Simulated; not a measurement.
# Optical spectrum of SrH2O2 (model structure), level by level

Aim: to see which settings the spectrum of SrH2O2 (model structure) depends on, and what each costs. The structure is a model built here, which may or may not match a known phase.

Program: an electronic-structure code. Level of theory: DFT, PBE, plane-wave PAW, default files, scalar-relativistic, independent-particle optical response without local fields. Results are calculated unless marked as measured.

This is a report of a sequence of runs, with most program output left out.

**1. The starting structure**

The cell holds 5 atoms: 1 Sr, 2 O and 2 H. Cell: a = 4.048 Å, b = 4.048 Å, c = 29.838 Å, α = 90.0°, β = 90.0°, γ = 60.0°. All Ca replaced by Sr in a single layer of CaH2O2. Vacuum lies along c. The height across the vacuum is the one that the program set for its solve, not the one typed.

**2. Relaxation**

The structure was built or cut out here, so it is relaxed before any spectrum is computed.

This step: DFT, PBE, plane-wave PAW, default files, scalar-relativistic, relaxation.

input.yaml

```yaml
crystal:
  lattice:
    - [4.04795276, 0.0, 0.0]
    - [2.02397638, 3.50562993, 0.0]
    - [0.0, 0.0, 18.88545421]
  atoms:
    - { symbol: Sr, position: [0.66666667, 0.66666667, 0.53381324] }
    - { symbol: O, position: [0.0, 0.0, 0.47417541] }
    - { symbol: O, position: [0.33333333, 0.33333333, 0.57992418] }
    - { symbol: H, position: [0.0, 0.0, 0.42007582] }
    - { symbol: H, position: [0.33333333, 0.33333333, 0.52540945] }
  periodic: [true, true, false]
kpoints:
  mp_grid: { grid: [8, 8, 1] }
scf:
  occupations: { method: fermi_dirac, width: 0.05 }
hamiltonian:
  xc: pbe
  pseudopotentials: { kind: paw }
output:
  forces: true
  stress: true
relax:
  f_tol: 0.02
  max_steps: 50
  cell: {}
```

Command:

```console
dft run input.yaml --threads 4 --pin off --max-ram 8192MiB --backend cpu --events-out ev --progress --plain --runs-dir out
```

Elapsed: 12 s, on 4 threads of Intel Xeon Platinum 8488C (Sapphire Rapids), shared host; peak memory 0.64 GiB.

With the open boundary the program solves in a cell lengthened to 29.8 Å along the normal; volumes below are of that cell.

Step by step:

```csv
step,energy less that of the first step (eV),largest force component (eV/Å),volume (Å³)
1,0.0000,2.5193,423.41
2,-0.1109,0.8081,436.39
3,-0.1637,0.2538,446.17
4,-0.1878,0.1147,441.48
5,-0.1890,0.0671,443.20
6,-0.1887,0.0015,445.31
7*,-0.2034,0.0032,445.31
8,-0.2028,0.0073,447.66
9*,-0.2040,0.0071,447.66
```

Relaxation steps marked * repeat the geometry before them on a plane-wave basis chosen anew for their cell, so energy and pressure can jump there.

Forces are held to the 6 operations that the run works with; a distortion that breaks them can't arise in this run.

| cell as run | before | after | change |
| --- | --- | --- | --- |
| a (Å) | 4.048 | 4.162 | +2.8 % |
| b (Å) | 4.048 | 4.162 | +2.8 % |

The atoms that moved most (Å, along periodic axes as changes of fractional coordinates times the final cell, across vacuum about the mean position):

| atom | dx | dy | dz | length |
| --- | --- | --- | --- | --- |
| O3 | 0.000 | 0.000 | -0.099 | 0.099 |
| Sr1 | 0.000 | 0.000 | 0.091 | 0.091 |
| H4 | 0.000 | 0.000 | 0.054 | 0.054 |
| H5 | 0.000 | 0.000 | -0.049 | 0.049 |

The relaxed structure:

```xyz
5
Lattice="4.1623 0.0000 0.0000 2.0811 3.6046 0.0000 0.0000 0.0000 29.8376" Properties=species:S:1:pos:R:3
Sr    4.1623    2.4031   10.1725
O     0.0000    0.0000    8.9570
O     2.0811    1.2015   10.8533
H     0.0000    0.0000    7.9876
H     2.0811    1.2015    9.8740
```

The relaxation ends with a largest force component of 0.0071 eV/Å.

**3. Spectrum**

With the density converged, the vertical transitions are summed over the zone.

This step: DFT, PBE, plane-wave PAW, default files, scalar-relativistic, independent-particle optical response without local fields.

input.yaml

```yaml
crystal:
  lattice:
    - [4.1622521887, 0.0, 0.0]
    - [2.0811260943, 3.6046161323, 0.0]
    - [0.0, 0.0, 29.8376177666]
  atoms:
    - { symbol: Sr, position: [0.6666666667, 0.6666666667, 0.3409292554] }
    - { symbol: O, position: [0.0, 0.0, 0.3001909924] }
    - { symbol: O, position: [0.3333333333, 0.3333333333, 0.3637442862] }
    - { symbol: H, position: [0.0, 0.0, 0.267702543] }
    - { symbol: H, position: [0.3333333333, 0.3333333333, 0.3309246691] }
  periodic: [true, true, false]
kpoints:
  mp_grid: { grid: [7, 7, 1] }
scf:
  occupations: { method: fixed }
hamiltonian:
  xc: pbe
  pseudopotentials: { kind: paw }
output:
  optics:
    e_range: [0, 10]
    de: 0.05
    sigma: 0.05
    nscf_kmesh: { grid: [12, 12, 1] }
    bands: { spectra_wanted_up_to: 10 }
```

Run time: 19 s. Hardware: 4 threads; peak memory 1.2 GiB.

Numbers from this step:

| Property | Result |
| --- | --- |
| static polarisability along x | 0.6505 Å |
| onset (0.5 % absorbance, or the direct gap if higher) | 3.569 eV |
| strongest absorbance peak | 7.981 eV |
| peak absorbance | 6.056 % |
| least direct gap on the mesh | 3.569 eV |
| bands summed | 43 |
| spectra valid up to | 12.82 eV |
| program's estimate of the k-sum error in Im epsilon | 0.07 % |
| electrons in the f-sum | 10.78 |

The absorbance of the free sheet, E ∥ x or y has structure finer than the step of the table below, so its rows give means over 0.5 eV, whole bins alone (the curve runs from 0 to 10 eV). Peaks (eV: height): 6.90: 3.34, 7.35: 3.74, 8.00: 5.98, 8.35: 5.04, 9.20: 5.55.

Table of absorbance of the free sheet, E ∥ x or y by photon energy; means over each step:

| photon energy (eV) | absorbance of the free sheet, E ∥ x or y (%) |
| --- | --- |
| 3.0 | 0 |
| 3.5 | 0.423 |
| 4.0 | 0.940 |
| 4.5 | 0.701 |
| 5.0 | 0.872 |
| 5.5 | 0.899 |
| 6.0 | 1.01 |
| 6.5 | 1.57 |
| 7.0 | 2.84 |
| 7.5 | 3.64 |
| 8.0 | 5.14 |
| 8.5 | 3.90 |
| 9.0 | 4.47 |
| 9.5 | 4.04 |

**4. Functional LDA**

The cell stays as it is, so only the potential changes with the functional.

This step: DFT, LDA, plane-wave PAW, default files, scalar-relativistic, independent-particle optical response without local fields.

Changes to input.yaml since step 3:

```diff
@@ -17,3 +17,3 @@
 hamiltonian:
-  xc: pbe
+  xc: lda
   pseudopotentials: { kind: paw }
```

It took 19 s on 4 threads; peak memory 1.1 GiB; 70 s of CPU time.

Read-outs, printed or worked out from the files:

- static polarisability along x: 0.6850 Å
- onset (0.5 % absorbance, or the direct gap if higher): 3.534 eV
- strongest absorbance peak: 7.700 eV
- peak absorbance: 6.913 %
- least direct gap on the mesh: 3.534 eV
- bands summed: 42
- spectra valid up to: 12.74 eV
- program's estimate of the k-sum error in Im epsilon: 0.08 %
- electrons in the f-sum: 10.94

The absorbance of the free sheet has structure finer than the step of the table below, so its rows give means over 0.25 eV, whole bins alone (the curve runs from 0 to 10 eV). Peaks (eV: height): base run 6.900: 3.34, 7.350: 3.74, 8.000: 5.98, 8.350: 5.04, 9.200: 5.55; functional LDA 6.700: 3.85, 7.700: 6.91, 8.300: 5.59, 9.100: 5.80, 9.450: 4.78, 9.600: 4.87.

The runs together. Table of absorbance of the free sheet by photon energy; means over each step:

```csv
photon energy (eV),base run (%),functional LDA (%)
3.25,0,0
3.50,0.284,0.494
3.75,1.09,1.22
4.00,0.936,1.05
4.25,0.802,0.917
4.50,0.698,0.804
4.75,0.701,0.716
5.00,0.907,0.815
5.25,0.911,1.13
5.50,0.902,1.15
5.75,0.880,1.12
6.00,1.03,1.09
6.25,1.18,1.24
6.50,1.40,1.86
6.75,2.57,3.21
7.00,2.87,2.81
7.25,3.05,3.16
7.50,3.14,4.23
7.75,5.18,6.03
8.00,5.32,4.86
8.25,4.65,4.62
8.50,3.81,3.46
8.75,3.29,3.63
9.00,4.56,5.14
9.25,4.71,4.07
9.50,4.17,4.28
9.75,3.74,3.96
```

The static polarisability goes from 0.650 to 0.685 Å, the least direct gap goes from 3.57 to 3.53 eV, the onset goes from 3.57 to 3.53 eV and the strongest peak goes from 7.98 to 7.70 eV, at about the same cost.

**5. One more variant**

In this try the input is made faulty on purpose, to show what that does.

This step: DFT, PBE, plane-wave PAW, default files, scalar-relativistic, independent-particle optical response without local fields.

Changes to input.yaml since step 4:

```diff
@@ -16,4 +16,5 @@
   occupations: { method: fixed }
+  max_iter: 60
 hamiltonian:
-  xc: lda
+  xc: pbe
   pseudopotentials: { kind: paw }
@@ -26 +27,2 @@
     bands: { spectra_wanted_up_to: 10 }
+    scheme: lorentzian
```

Run time: 0.02 s. Hardware: 4 threads; peak memory 0.027 GiB.

The run ended with an error.

The program's message: “Error: YAML parse error: error: line 28 column 5: unknown variant `lorentzian`, expected one of fermi_dirac, gaussian, methfessel_paxton”

The change that led to it: output.optics.scheme = "lorentzian".

The cure is to go back to the base run's input.

**6. Uniaxial strain, x +6.0 %**

Deforming the cell changes overlaps and with them gaps and oscillator strengths.

Changes to input.yaml since step 5:

```diff
@@ -2,4 +2,4 @@
   lattice:
-    - [4.1622521887, 0.0, 0.0]
-    - [2.0811260943, 3.6046161323, 0.0]
+    - [4.41198732, 0.0, 0.0]
+    - [2.20599366, 3.6046161323, 0.0]
     - [0.0, 0.0, 29.8376177666]
@@ -16,3 +16,2 @@
   occupations: { method: fixed }
-  max_iter: 60
 hamiltonian:
@@ -25,4 +24,3 @@
     sigma: 0.05
-    nscf_kmesh: { grid: [12, 12, 1] }
+    nscf_kmesh: { grid: [10, 10, 1] }
     bands: { spectra_wanted_up_to: 10 }
-    scheme: lorentzian
```

It took 32 s on 4 threads; peak memory 1.4 GiB; 2.1 min of CPU time.

Read-outs, printed or worked out from the files:

* static polarisability along x: 0.6428 Å
* onset (0.5 % absorbance, or the direct gap if higher): 3.524 eV
* strongest absorbance peak: 7.514 eV
* peak absorbance: 6.636 %
* least direct gap on the mesh: 3.452 eV
* bands summed: 45
* spectra valid up to: 12.96 eV
* electrons in the f-sum: 10.72

The atoms keep their fractional positions in the strained cell; they aren't relaxed.

The static polarisability goes from 0.650 to 0.643 Å, the least direct gap goes from 3.57 to 3.45 eV, the onset goes from 3.57 to 3.52 eV and the strongest peak goes from 7.98 to 7.51 eV, at 1.7 times the base run's time.

**7. Sum at the mesh points, 10×10×1**

Without k·p interpolation the sum runs over the mesh points alone, as most programs do it; it is cheaper and noisier.

Changes to input.yaml since step 6:

```diff
@@ -2,4 +2,4 @@
   lattice:
-    - [4.41198732, 0.0, 0.0]
-    - [2.20599366, 3.6046161323, 0.0]
+    - [4.1622521887, 0.0, 0.0]
+    - [2.0811260943, 3.6046161323, 0.0]
     - [0.0, 0.0, 29.8376177666]
@@ -25,2 +25,3 @@
     nscf_kmesh: { grid: [10, 10, 1] }
+    kdotp_interpolation: "off"
     bands: { spectra_wanted_up_to: 10 }
```

It took 9 s on 4 threads; peak memory 0.76 GiB.

Read-outs, printed or worked out from the files:

| Quantity | Value |
| --- | --- |
| static polarisability along x | 0.6502 Å |
| least direct gap on the mesh | 3.569 eV |
| bands summed | 43 |
| spectra valid up to | 12.86 eV |
| electrons in the f-sum | 10.77 |

The sum runs over mesh points 0.17 Å⁻¹ apart with no interpolation, so peaks are partly noise of the mesh and static values carry its error.

The absorbance of the free sheet has structure finer than the step of the table below, so its rows give means over 0.5 eV, whole bins alone (the curve runs from 0 to 10 eV). Peaks (eV: height): base run 6.90: 3.34, 7.35: 3.74, 8.00: 5.98, 8.35: 5.04, 9.20: 5.55; sum at the mesh points, 10×10×1 7.40: 4.63, 7.95: 6.51, 8.25: 6.54, 8.65: 4.73, 9.25: 6.48, 9.50: 6.21, 9.75: 6.41.

The runs together. The absorbance of the free sheet by photon energy; means over each step:

| photon energy (eV) | base run (%) | sum at the mesh points, 10×10×1 (%) |
| --- | --- | --- |
| 3.0 | 0 | 0 |
| 3.5 | 0.423 | 0.352 |
| 4.0 | 0.940 | 1.02 |
| 4.5 | 0.701 | 0.812 |
| 5.0 | 0.872 | 0.650 |
| 5.5 | 0.899 | 0.922 |
| 6.0 | 1.01 | 1.09 |
| 6.5 | 1.57 | 1.56 |
| 7.0 | 2.84 | 2.82 |
| 7.5 | 3.64 | 3.68 |
| 8.0 | 5.14 | 5.05 |
| 8.5 | 3.90 | 4.06 |
| 9.0 | 4.47 | 4.40 |
| 9.5 | 4.04 | 3.86 |

The static polarisability stays at 0.650 Å and the least direct gap stays at 3.57 eV, in 48 % of the base run's time.

**8. Functional PBEsol**

Against step 3, at the same geometry, the functional changes.

This step: DFT, PBEsol, plane-wave PAW, default files, scalar-relativistic, independent-particle optical response without local fields.

Changes to input.yaml since step 7:

```diff
@@ -17,3 +17,3 @@
 hamiltonian:
-  xc: pbe
+  xc: pbesol
   pseudopotentials: { kind: paw }
@@ -24,4 +24,3 @@
     sigma: 0.05
-    nscf_kmesh: { grid: [10, 10, 1] }
-    kdotp_interpolation: "off"
+    nscf_kmesh: { grid: [12, 12, 1] }
     bands: { spectra_wanted_up_to: 10 }
```

Total energies of two functionals don't compare.

Wall time 19 s (4 threads); peak memory 1.3 GiB.

Numbers from this step:

```
static polarisability along x                         : 0.6634 Å
onset (0.5 % absorbance, or the direct gap if higher) : 3.616 eV
strongest absorbance peak                             : 7.876 eV
peak absorbance                                       : 5.913 %
least direct gap on the mesh                          : 3.616 eV
spectra valid up to                                   : 12.89 eV
program's estimate of the k-sum error in Im epsilon   : 0.07 %
electrons in the f-sum                                : 10.88
```

The absorbance of the free sheet has structure finer than the step of the table below, so its rows give means over 0.5 eV, whole bins alone (the curve runs from 0 to 10 eV). Peaks (eV: height): base run 6.90: 3.34, 7.35: 3.74, 8.00: 5.98, 8.35: 5.04, 9.20: 5.55; functional PBEsol 6.75: 3.50, 7.90: 5.87, 8.30: 5.01, 9.05: 5.56, 9.80: 4.17.

The runs together. Absorbance of the free sheet against photon energy; means over each step:

```csv
photon energy (eV),base run (%),functional PBEsol (%)
3.0,0,0
3.5,0.423,0.329
4.0,0.940,1.01
4.5,0.701,0.759
5.0,0.872,0.873
5.5,0.899,1.01
6.0,1.01,1.10
6.5,1.57,1.69
7.0,2.84,2.94
7.5,3.64,3.90
8.0,5.14,5.16
8.5,3.90,4.10
9.0,4.47,4.62
9.5,4.04,4.07
```

The static polarisability goes from 0.650 to 0.663 Å, the least direct gap goes from 3.57 to 3.62 eV, the onset goes from 3.57 to 3.62 eV and the strongest peak goes from 7.98 to 7.88 eV, at about the same cost.

**9. Cost and result**

Missteps, static runs and runs along another axis are left out of this table.

Times are for 4 threads of Intel Xeon Platinum 8488C (Sapphire Rapids), shared host. The series side by side:

```
no.                                                run  static polarisability along x (Å)  least direct gap on the mesh (eV)  time  memory (GiB)
  1                                           spectrum                             0.6505                              3.569  19 s           1.2
  2                                     functional LDA                             0.6850                              3.534  19 s           1.1
  3                          uniaxial strain, x +6.0 %                             0.6428                              3.452  32 s           1.4
  4  sum at the mesh points, 10×10×1 (k not converged)                             0.6502                              3.569   9 s          0.76
  5                                  functional PBEsol                             0.6634                              3.616  19 s           1.3
```

**10. Outcome**

| Quantity | Value |
| --- | --- |
| static polarisability along x | 0.650 Å |
| onset (0.5 % absorbance, or the direct gap if higher) | 3.57 eV |
| strongest absorbance peak | 7.98 eV |
| peak absorbance | 6.06 % |

What this shows: The static polarisability, missteps apart, moves most in “functional LDA” (+5 %), “functional PBEsol” (+2 %) and “uniaxial strain, x +6.0 %” (-1 %). It changes by under 1 % in “sum at the mesh points, 10×10×1”. In the base run the highest peak of the absorbance is 6.1 % of normally incident light, at 7.98 eV (E ∥ x, up to 10 eV). Across the runs of step 9 the static polarisability along x runs from 0.643 Å (uniaxial strain, x +6.0 %) to 0.685 Å (functional LDA), while the wall time spans a factor of 3.6. Excitons and phonon-assisted transitions are missing, and so are local fields; PBE gaps are as a rule too small, which pulls the onset down and the polarisability up. In the base run ε includes the program's bounded estimate of what the bands above those summed add. In the base run the cell is 29.8 Å high, and the in-plane polarisability is (ε − 1) times that height over 4π; a run in another cell uses its own height.

[Logs are printed without paths, hosts, clocks, repeated set-up lines and the standing remarks that a program may print on its own settings, such as how far it seeks lower states.]

[Hosts, paths, dates, database ids (printed as entryN), source tags and the programs' standing remarks are cut or masked in the printed files.]
